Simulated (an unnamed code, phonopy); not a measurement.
Computed results, one entry a study.

```json
{"subject": "Grüneisen parameters and expansion of Be2C (Fm-3m)", "lattice_ang": [[0.0, 2.1642, 2.1642], [2.1642, 0.0, 2.1642], [2.1642, 2.1642, 0.0]], "atoms": [["Be", 0.25, 0.25, 0.25], ["Be", 0.75, 0.75, 0.75], ["C", 0.0, 0.0, 0.0]], "method": "DFT PBE, scalar-relativistic, plane waves, PAW", "program": "unnamed code and phonopy 4.10.0", "settings_of_one_run": "cutoff 420 eV, 12×12×12 k-mesh, fixed occupations, 4×4×4 q-mesh", "cost": "14 runs, 6.2 min in all on 4 threads of Arm Neoverse V1, shared host (the runs of this entry)", "notes": "The database entry behind the starting cell differs from later determinations by our own check (0.1 to 0.3 % short, probably kX units). The program’s warnings: phonon interpolation lacks quadrupole term.", "results": {"volume_expansion_coefficient_at_300_k": "22.56 1e-6/K", "isothermal_bulk_modulus_at_300_k": "191.4 GPa", "c_p_at_300_k": "13.40 J/mol-atom/K", "grueneisen_parameter_at_300_k": "1.348", "mean_mode_grueneisen_parameter_at_300_k": "1.31"}}
```

[Logs are printed without paths, hosts, clocks, repeated set-up lines and the standing remarks that a program may print on its own settings, such as how far it seeks lower states.]

[Hosts, paths, dates, database ids (printed as entryN), source tags and the programs' standing remarks are cut or masked in the printed files.]

[A step with changed settings may run another functional than the one named; its input shows which.]
